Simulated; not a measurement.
## MgIn2S4 (Fd-3m): converging the G0W0 gap

How do accuracy and time trade against each other in G0W0 on MgIn2S4 (Fd-3m)?

Main program and level: unnamed code; G0W0 on PBEsol, plane waves, PAW.

### 1. Starting point

The structure is cubic, space group Fd-3m (No. 227). Conventional cell: a = 10.687 Å, b = 10.687 Å, c = 10.687 Å, α = 90.00°, β = 90.00°, γ = 90.00°. Nearest to Mg lie 4 S at 2.48 Å. Nearest to In lie 6 S at 2.58 Å. S has 1 Mg at 2.48 Å and 3 In at 2.58 Å nearest. Farther neighbours and most contacts between anions are not listed.

The cell and positions come from the Crystallography Open Database and are kept as given unless a step says otherwise.

### 2. 910 empty bands, screening to 120 eV

G0W0 replaces the xc potential by the self-energy, built once from these orbitals. Only a window of levels is corrected, while the sums run over the empty bands that the input names. This step takes hard PAW files.

Contents of input.yaml:

```yaml
crystal:
  lattice:
    - [0.0, 5.3435, 5.3435]
    - [5.3435, 0.0, 5.3435]
    - [5.3435, 5.3435, 0.0]
  atoms:
    - { symbol: Mg, position: [0.0, 0.0, 0.0] }
    - { symbol: Mg, position: [0.25, 0.25, 0.25] }
    - { symbol: In, position: [0.625, 0.625, 0.625] }
    - { symbol: In, position: [0.125, 0.625, 0.625] }
    - { symbol: In, position: [0.625, 0.625, 0.125] }
    - { symbol: In, position: [0.625, 0.125, 0.625] }
    - { symbol: S, position: [0.384, 0.384, 0.384] }
    - { symbol: S, position: [0.402, 0.866, 0.866] }
    - { symbol: S, position: [0.384, 0.384, 0.848] }
    - { symbol: S, position: [0.866, 0.402, 0.866] }
    - { symbol: S, position: [0.848, 0.384, 0.384] }
    - { symbol: S, position: [0.866, 0.866, 0.866] }
    - { symbol: S, position: [0.384, 0.848, 0.384] }
    - { symbol: S, position: [0.866, 0.866, 0.402] }
kpoints:
  mp_grid: { grid: [2, 2, 2] }
hamiltonian:
  xc: pbesol
  pseudopotentials: { kind: paw, source: dft }
scf:
  occupations: { method: fixed }
gw:
  n_empty_bands: 910
  ecut_chi: 120
  qp_bands: [v2, c2]
  qp_kpoints: band_edges
  screening: { model: contour_deformation }
```

Started as:

```sh
$ dft run input.yaml --threads 3 --pin off --max-ram 64512MiB --backend cuda --events-out ev --progress --plain --runs-dir out --devices 1 --max-vram 24GiB  # rebuilt from the run's record
```

Numbers of over 12 decimals in the logs are rounded to 6 here.

The log of the run:

```text
GPUs: using 1 of 1 available (devices: 1).
Engine: dft, x86_64-unknown-linux-gnu
Pseudopotentials: kind: paw
Pseudopotential: Mg, paw, valence charge 10, recommended cutoff 620 eV (normal), Mg.paw
Pseudopotential: In, paw, valence charge 21, recommended cutoff 710 eV (normal), In.paw
Pseudopotential: S, paw, valence charge 6, recommended cutoff 510 eV (normal), S.paw
Functional definition: PBEsol
  exchange = pbesol_x
  correlation = pbesol_c
device memory: the entry about to start is reckoned to put 5.6 GiB on a device that reports 65.1 GiB free (of which the cap on the GPU budget leaves the run 24.0 GiB)
GPU FFT provider: cuFFT
GPU libraries: cuBLAS 13.8.2, cuFFT 12.4.0, cuSOLVER 12.3.4
Crystal: 14 atoms, lattice volume = 305.146 Å³
Basis set: ecut = 710 eV, 13323 PW (Γ)
Bands: 92, of which v1, the nominal top of the filled ones, is band 76 counted from 1 (75 counted from 0)
Symmetry: 48 space group operations
Space group: Fd-3m (ITA 227), of the structure as read, at distance tolerance 6.7e-5 Å
k-points: 3 of 8
Non-local potential: Mg, projectors of the file, l = 0: 2, l = 1: 3, l = 2: 1, l = 3: 1
Non-local potential: In, projectors of the file, l = 0: 3, l = 1: 3, l = 2: 2, l = 3: 2
Non-local potential: S, projectors of the file, l = 0: 2, l = 1: 2, l = 2: 2
PAW form: soft (Blöchl's): semilocal exchange-correlation on the pseudo side does not see the compensation charge
PAW frozen core: Mg, regenerated for the run's functional, and the local potential with it (the file was generated under x = pbe(κ = 0.804, μ = 0.219515), c = pbe(β = 0.066725))
PAW frozen core: In, regenerated for the run's functional, and the local potential with it (the file was generated under x = pbe(κ = 0.804, μ = 0.219515), c = pbe(β = 0.066725))
PAW frozen core: S, regenerated for the run's functional, and the local potential with it (the file was generated under x = pbe(κ = 0.804, μ = 0.219515), c = pbe(β = 0.066725))
PAW one-centre angular grid: Mg, 194 points (default); XC on 64 Gauss nodes
PAW one-centre angular grid: In, 590 points (default); XC on 64 Gauss nodes
PAW one-centre angular grid: S, 110 points (default); XC on 64 Gauss nodes
Initial density: superposition of atomic densities (chi_scale 0.1, normalization cell, long waves kept (reshape's long-wave potential 0.00 eV rms))
Initial wavefunctions: pseudopotential atomic-orbital guess
GPU buffer pool allocated for 421875 grid points (all kernels)
GPU transforms: local potential and band sums: pruned to the plane-wave sphere, on 72×72×72
Functional: x = pbesol(κ = 0.804, μ = 0.123457), c = pbesol(β = 0.046)
SCF iter   1: F=—  HF=-46494.306329 eV  |F-HF|=—  |Δ(HF+E_count)|=         —  Δρ=4.06e-2  dr2=3.60e0  ethr=3.10e-3  ⟨swp⟩=5.0  Hψ=876  notcnv=0  defer=33
preconditioner: auto → Resta (q_TF=auto, 2.429 Å⁻¹)  ε∞=3.5  [insulator: Δε(μ)=2.011 eV  Ē_g=13.597 eV  n_scr=64 (ndim 8)  ℏωp=21.7 eV  f_vac=0.007  ε∞_Penn≈3.5]
SCF iter   2: F=—  HF=-46493.458595 eV  |F-HF|=—  |Δ(HF+E_count)|=   8.48e-1  Δρ=1.76e-2  dr2=7.82e-1  ethr=2.37e-3  ⟨swp⟩=3.0  Hψ=537  notcnv=0  defer=40
SCF iter   3: F=—  HF=-46493.343417 eV  |F-HF|=—  |Δ(HF+E_count)|=   1.15e-1  Δρ=5.19e-3  dr2=7.79e-2  ethr=5.15e-4  ⟨swp⟩=2.0  Hψ=304  notcnv=0  defer=41
SCF iter   4: F=—  HF=-46493.350876 eV  |F-HF|=—  |Δ(HF+E_count)|=   7.46e-3  Δρ=8.88e-4  dr2=3.95e-3  ethr=5.13e-5  ⟨swp⟩=2.0  Hψ=313  notcnv=0  defer=41
SCF iter   5: F=—  HF=-46493.353525 eV  |F-HF|=—  |Δ(HF+E_count)|=   2.65e-3  Δρ=4.17e-4  dr2=4.88e-4  ethr=2.60e-6  ⟨swp⟩=2.0  Hψ=347  notcnv=0  defer=41
SCF iter   6: F=—  HF=-46493.353940 eV  |F-HF|=—  |Δ(HF+E_count)|=   4.15e-4  Δρ=1.30e-4  dr2=3.62e-5  ethr=3.21e-7  ⟨swp⟩=2.0  Hψ=401  notcnv=0  defer=41
SCF iter   7: F=—  HF=-46493.353958 eV  |F-HF|=—  |Δ(HF+E_count)|=   1.80e-5  Δρ=2.75e-5  dr2=2.31e-6  ethr=2.38e-8  ⟨swp⟩=2.3  Hψ=421  notcnv=0  defer=34
SCF iter   8: F=—  HF=-46493.353962 eV  |F-HF|=—  |Δ(HF+E_count)|=   3.46e-6  Δρ=9.98e-6  dr2=1.53e-7  ethr=1.52e-9  ⟨swp⟩=2.0  Hψ=457  notcnv=0  defer=36
SCF iter   9: F=-46493.353962 eV  HF=-46493.353962 eV  |F-HF|=3.55e-9  |Δ(HF+E_count)|=   1.21e-7  Δρ=2.81e-6  dr2=9.40e-9  ethr=6.58e-11  ⟨swp⟩=15.3  Hψ=1349  notcnv=0
SCF 1 converged in 9 iterations: F = -46493.353962 eV  dr2 = 9.40e-9
  greatest PAW one-centre occupation: 0.994 electrons in one spin orbital (limit 2), on the In atom at site 5 (counted from 0), in its partial waves of l = 0
device memory: the entry about to start is reckoned to put 6.4 GiB (of the 6.7 GiB reckoned in all, the device holds 0.3 GiB already) on a device that reports 64.8 GiB free (of which the cap on the GPU budget leaves the run 23.7 GiB)
NSCF: frozen V_eff on 3 k-points
the band table was solved once the SCF had ended and its energy, with any forces and stress, was formed, with the checks that follow a solve (1175 applications of the Hamiltonian). They found nothing against the state; the energy, forces and stress were not computed again (output.eigenvalues in the input reference)
device memory: the entry about to start is reckoned to put 10.9 GiB on a device that reports 65.1 GiB free (of which the cap on the GPU budget leaves the run 24.0 GiB)
NSCF: frozen V_eff on 3 k-points
G₀W₀ screening: q 1/3
[... further progress lines ...]
device memory: the entry about to start is reckoned to put 1.6 GiB on a device that reports 65.6 GiB free (of which the cap on the GPU budget leaves the run 24.0 GiB)
NSCF: frozen V_eff on 1 k-points
device memory: the entry about to start is reckoned to put 1.6 GiB on a device that reports 65.6 GiB free (of which the cap on the GPU budget leaves the run 24.0 GiB)
NSCF: frozen V_eff on 1 k-points
SCF converged after 9 iterations
Free energy (F): -46493.353962 eV
Harris-Foulkes:  -46493.353962 eV  (|F-HF|=3.55e-9)
Internal energy: -46493.353962 eV  (E = F + TS)
E sigma→0 (E₀):  -46493.353962 eV
Fermi energy:    6.841746 eV
--- Per-component energies (eV) ---
  E_band       = -3245.883755
  E_kinetic    = 4857.839174
  E_local      = -31530.631076  (includes V_loc(G=0)·N_el)
  E_nonlocal   = 6292.211389
  E_hartree    = 11482.365533
  E_xc         = -1658.733858
  E_vxc        = -2043.756670  (∫ρ·V_xc dr)
  E_paw        = -22586.891092  (= ΣΔE_a)
  E_vpaw       = -3786.274874  (= ΣTr[D̂ρ^β])
  E_aug_tail   = -0.000043  (compensation charges beyond the density's cutoff)
  E_ewald      = -13351.571336
  E_core_change = 2.057347  (= ΣΔE_core)
  E_smearing   = -0.000000  (= −TS)
  E_closure    = -0.000000  (closes the sum)
  Σ components = -46493.353962   (vs F -46493.353962, Δ=0.00e0)
--- Band table (eV) ---
  k-point 0: bands = [... 72 lower, 6.6394, 6.8417, 6.8417, 6.8417, 8.6629, 8.6629, 8.6629, 8.8562, ... 12 higher]
  k-point 1: bands = [... 72 lower, 6.3932, 6.4705, 6.7646, 6.7646, 9.9545, 9.9545, 10.0929, 10.1606, ... 12 higher]
  k-point 2: bands = [... 72 lower, 6.4211, 6.4211, 6.7076, 6.7076, 10.2861, 10.2861, 10.5508, 10.5508, ... 12 higher]
--- G₀W₀: contour deformation, 7 samples at zero and on the imaginary axis and 1 off it, 8 q-points, 910 empty bands' worth ---
  eigenvalues of the whole cell's RPA ε∞ on this k-mesh (on a slab, of 1 + 4πα/V) = 7.4912, 7.4912, 7.4912; static W/v taken at q = 0 is 0.133490
  bands read: the sum over 986 bands ends inside a degenerate multiplet in 1 slot, whose members it reads at an even weight; the widest, k=0: bands 985 to 987 (counted from 1) at 2/3 each
  gw.qp_kpoints: band_edges: 3 of 3 stored k-points solved, in 1 pass; an edge of the gap read off the rows below is read off those points alone
    ik  band        ε_KS         Σx   Σc(E_QP)       V_xc       Z   E_QP_lin       E_QP  E_QP is
     0    75      6.8417   -18.9296     2.1805   -16.1193  0.7504     6.2052     6.2119  root
     0    76      6.8417   -18.9296     2.1805   -16.1193  0.7504     6.2052     6.2119  root
     0    77      8.6629    -8.1463    -3.6695   -12.1495  0.7932     8.9977     8.9966  root
     0    78      8.6629    -8.1463    -3.6695   -12.1495  0.7932     8.9977     8.9966  root
     1    75      6.7646   -18.8394     2.1678   -16.0466  0.7505     6.1330     6.1397  root
     1    76      6.7646   -18.8394     2.1678   -16.0466  0.7505     6.1330     6.1397  root
     1    77      9.9545    -9.6098    -4.0281   -14.1104  0.7813    10.4300    10.4270  root
     1    78      9.9545    -9.6098    -4.0281   -14.1104  0.7813    10.4300    10.4270  root
     2    75      6.7076   -18.6960     2.1711   -15.8975  0.7500     6.0734     6.0802  root
     2    76      6.7076   -18.6960     2.1711   -15.8975  0.7500     6.0734     6.0802  root
     2    77     10.2861    -9.9262    -4.1302   -14.5486  0.7786    10.7813    10.7783  root
     2    78     10.2861    -9.9262    -4.1302   -14.5486  0.7786    10.7813    10.7783  root
```

Wall time 18 s (1 × NVIDIA H100 80GB HBM3 (shared by 3 runs) with 3 threads of AMD EPYC 7R13 (Zen 3), shared host); peak memory 2.6 GiB.

This step gave:

- bands summed: 986
- RPA ε∞ on this mesh (eigenvalues): 7.491, 7.491, 7.491
- plane waves in the screening matrix: 941
- q-points in the mesh: 8
- G0W0 gap on the mesh: 2.785 eV
- k of the valence top: 0, 0, 0
- k of the conduction bottom: 0, 0, 0
- starting gap on the mesh: 1.821 eV
- Z at the valence top: 0.7504
- Z at the conduction bottom: 0.7932
- least direct G0W0 gap on the computed points: 2.785 eV

The gap on the mesh goes from 1.82 eV to 2.78 eV, a correction of +0.96 eV. Between the two edge states, bare exchange in place of the xc potential would open the gap by 6.81 eV, and correlation takes back 5.85 eV.

### 3. 1959 empty bands, screening to 200 eV

Another rung: the empty bands reach about as high as the screening cutoff, so the two stay in balance.

Edit input.yaml of step 2 so:

```diff
@@ -28,4 +28,4 @@
 gw:
-  n_empty_bands: 910
-  ecut_chi: 120
+  n_empty_bands: 1959
+  ecut_chi: 200
   qp_bands: [v2, c2]
```

The log of the run:

```text
GPUs: using 1 of 1 available (devices: 1).
[...]
GPU FFT provider: cuFFT
GPU libraries: cuBLAS 13.8.2, cuFFT 12.4.0, cuSOLVER 12.3.4
Crystal: 14 atoms, lattice volume = 305.146 Å³
Basis set: ecut = 710 eV, 13323 PW (Γ)
Bands: 92, of which v1, the nominal top of the filled ones, is band 76 counted from 1 (75 counted from 0)
Symmetry: 48 space group operations
[...]
k-points: 3 of 8
[...]
GPU buffer pool allocated for 421875 grid points (all kernels)
[...]
SCF iter   1: F=—  HF=-46494.306329 eV  |F-HF|=—  |Δ(HF+E_count)|=         —  Δρ=4.06e-2  dr2=3.60e0  ethr=3.10e-3  ⟨swp⟩=5.0  Hψ=876  notcnv=0  defer=33
[...]
SCF iter   9: F=-46493.353962 eV  HF=-46493.353962 eV  |F-HF|=3.55e-9  |Δ(HF+E_count)|=   1.21e-7  Δρ=2.81e-6  dr2=9.40e-9  ethr=6.58e-11  ⟨swp⟩=15.3  Hψ=1349  notcnv=0
SCF 1 converged in 9 iterations: F = -46493.353962 eV  dr2 = 9.40e-9
[...]
NSCF: frozen V_eff on 3 k-points
[...]
G₀W₀ screening: q 1/3
[... further progress lines ...]
[...]
SCF converged after 9 iterations
Free energy (F): -46493.353962 eV
[...]
Internal energy: -46493.353962 eV  (E = F + TS)
E sigma→0 (E₀):  -46493.353962 eV
Fermi energy:    6.841746 eV
[...]
--- Band table (eV) ---
  k-point 0: bands = [... 72 lower, 6.6394, 6.8417, 6.8417, 6.8417, 8.6629, 8.6629, 8.6629, 8.8562, ... 12 higher]
  k-point 1: bands = [... 72 lower, 6.3932, 6.4705, 6.7646, 6.7646, 9.9545, 9.9545, 10.0929, 10.1606, ... 12 higher]
  k-point 2: bands = [... 72 lower, 6.4211, 6.4211, 6.7076, 6.7076, 10.2861, 10.2861, 10.5508, 10.5508, ... 12 higher]
[...]
0    75      6.8417   -18.9296     2.0057   -16.1193  0.7492     6.0257     6.0371  root
     0    76      6.8417   -18.9296     2.0057   -16.1193  0.7492     6.0257     6.0371  root
     0    77      8.6629    -8.1463    -3.7830   -12.1495  0.7925     8.8836     8.8831  root
     0    78      8.6629    -8.1463    -3.7830   -12.1495  0.7925     8.8836     8.8831  root
     1    75      6.7646   -18.8394     1.9939   -16.0466  0.7493     5.9545     5.9658  root
     1    76      6.7646   -18.8394     1.9939   -16.0466  0.7493     5.9545     5.9658  root
     1    77      9.9545    -9.6098    -4.1771   -14.1104  0.7804    10.2794    10.2780  root
     1    78      9.9545    -9.6098    -4.1771   -14.1104  0.7804    10.2794    10.2780  root
     2    75      6.7076   -18.6960     2.0000   -15.8975  0.7488     5.8977     5.9092  root
     2    76      6.7076   -18.6960     2.0000   -15.8975  0.7488     5.8977     5.9092  root
     2    77     10.2861    -9.9262    -4.2882   -14.5486  0.7776    10.6215    10.6202  root
     2    78     10.2861    -9.9262    -4.2882   -14.5486  0.7776    10.6215    10.6202  root
```

Run time: 34 s. Hardware: 1 × NVIDIA H100 80GB HBM3 (shared by 3 runs) with 3 threads; peak memory 4.6 GiB; 54 s of CPU time.

This step gave:

```
bands summed                                 : 2035
RPA ε∞ on this mesh (eigenvalues)            : 7.488, 7.488, 7.488
plane waves in the screening matrix          : 1917
q-points in the mesh                         : 8
G0W0 gap on the mesh                         : 2.846 eV
k of the valence top                         : 0, 0, 0
k of the conduction bottom                   : 0, 0, 0
starting gap on the mesh                     : 1.821 eV
Z at the valence top                         : 0.7492
Z at the conduction bottom                   : 0.7925
least direct G0W0 gap on the computed points : 2.846 eV
```

Against the run with 2×2×2 mesh, 910 empty bands, screening to 120 eV, hard PAW files, the gap moves by +0.06 eV.

(Part 1 of 2 ends here.)

[Paths, hosts, dates, memory and timing lines, banners, echoed tables and standing remarks are left out of the program output.]

[Logs are printed without paths, hosts, clocks, repeated set-up lines and the standing remarks that a program may print on its own settings, such as how far it seeks lower states.]

[Runs of the session that timed out or met a known fault of the program may be left out.]

[Cells called generated may have been cut or substituted from an entry of the Crystallography Open Database or the Materials Project.]

[Hosts, paths, dates, database ids (printed as entryN), source tags and the programs' standing remarks are cut or masked in the printed files.]
